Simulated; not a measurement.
## Cu2O (Cuprite, Pn-3m): top mode with the field, highest of q along x, y and z against volume, fitted and tested on a withheld row

The database entry behind the starting cell differs from later determinations by our own check (0.1 to 0.3 % short, probably kX units), so it need not match the best structure at ambient conditions.

System: Cu2O (Cuprite, Pn-3m), 2 O and 4 Cu in the cell. From the study “Cu2O (Cuprite, Pn-3m): zone-centre modes under pressure”.

Method: DFT LDA, scalar-relativistic, plane waves, PAW; PAW set soft_1. Settings shared by all rows: cutoff 420 eV. With the field response the log warns that the k mesh is coarse for the force constants too, so the frequencies are to be taken as unconverged. These are harmonic frequencies at zero temperature: anharmonic shifts, linewidths and thermal expansion are left out. The PAW files were made for PBE; the program adapts parts of them to the functional of the run, but their partial waves stay those of PBE, an approximation that was not tested in this session. Only the zone centre was solved, so an instability at another wavevector cannot show here.

Each row is one cell with its response, relaxed at fixed volume as far as symmetry leaves anything free; energies are extrapolated to zero smearing, and E0 is that at rest; shape and atoms are relaxed in each cell where symmetry leaves them free.

The table, with one value held back:

| volume (Å³/atom) | top mode with the field, highest of q along x, y and z (cm⁻¹) |
| --- | --- |
| 10.836 | 826.1 |
| 11.077 | 799.5 |
| 11.318 | 773.8 |
| 11.558 | 749.2 |
| 11.799 | 725.6 |
| 11.92 | 714.2 |
| 12.04 | 703.0 |
| 12.281 | 681.3 |
| 12.522 | 660.6 |
| 12.762 | ? |

**Question.** Fit the rows given and predict the top mode with the field, highest of q along x, y and z at volume = 12.762 Å³/atom.

**Law.** A mode with a constant Grüneisen parameter γ obeys ln ω = const − γ ln V, a straight line in u = ln(V/11.92). In symbols, ln ω = c0 + c1 u, with top mode with the field, highest of q along x, y and z in cm⁻¹.

**Fit.** Least squares on 9 rows: the means are -0.0191594 for u and 6.60019 for ln ω; the sums about the means are Sxx = 0.0183253 and Sxy = -0.0283482. So c1 = Sxy/Sxx = -1.5469 and c0 = 6.60019 − c1 × (-0.0191594) = 6.5706.

| volume (Å³/atom) | u | ln ω | computed | fit | computed − fit |
| --- | --- | --- | --- | --- | --- |
| 10.836 | -0.095344 | 6.7167 | 826.1 | 827.23 | -1.13 |
| 11.077 | -0.073347 | 6.6840 | 799.5 | 799.56 | -0.06 |
| 11.318 | -0.051823 | 6.6513 | 773.8 | 773.38 | 0.42 |
| 11.558 | -0.03084 | 6.6190 | 749.2 | 748.68 | 0.52 |
| 11.799 | -0.010203 | 6.5870 | 725.6 | 725.15 | 0.45 |
| 11.92 | 0 | 6.5712 | 714.2 | 713.80 | 0.40 |
| 12.04 | 0.010017 | 6.5554 | 703.0 | 702.82 | 0.18 |
| 12.281 | 0.029836 | 6.5240 | 681.3 | 681.60 | -0.30 |
| 12.522 | 0.049269 | 6.4931 | 660.6 | 661.42 | -0.82 |

The slope gives γ = −c1 = 1.55: the frequency falls as the cell expands.

**Prediction.** At volume = 12.762 Å³/atom, u = 0.068254, the fit gives ln ω = 6.4650, so the law predicts 642.28 cm⁻¹. The computed value is 640.7 cm⁻¹, 1.58 below the prediction (0.2 % of it). The row lies beyond the fitted rows, so this is an extrapolation.

Wall times in the study that this comes from, which may hold more runs than are used here (LDA, Cu2O, 6 atoms, cutoff 420 eV), all on 8 threads of AMD EPYC 7B13 (Zen 3), shared host:

| run | k-mesh | runs | wall time |
| --- | --- | --- | --- |
| cell relaxation | 6×6×6 | 1 | 3.7 s |
| cell relaxation | 8×8×8 | 2 | 2.4 to 4.4 s each |
| DFPT phonons and Raman tensors | 8×8×8 | 1 | 4 min |
| SCF | 8×8×8 | 9 | 1.2 to 1.5 s each |
| DFPT phonons | 8×8×8 | 9 | 54 to 61 s each |

[Hosts, paths, dates, database ids (printed as entryN), source tags and the programs' standing remarks are cut or masked in the printed files.]
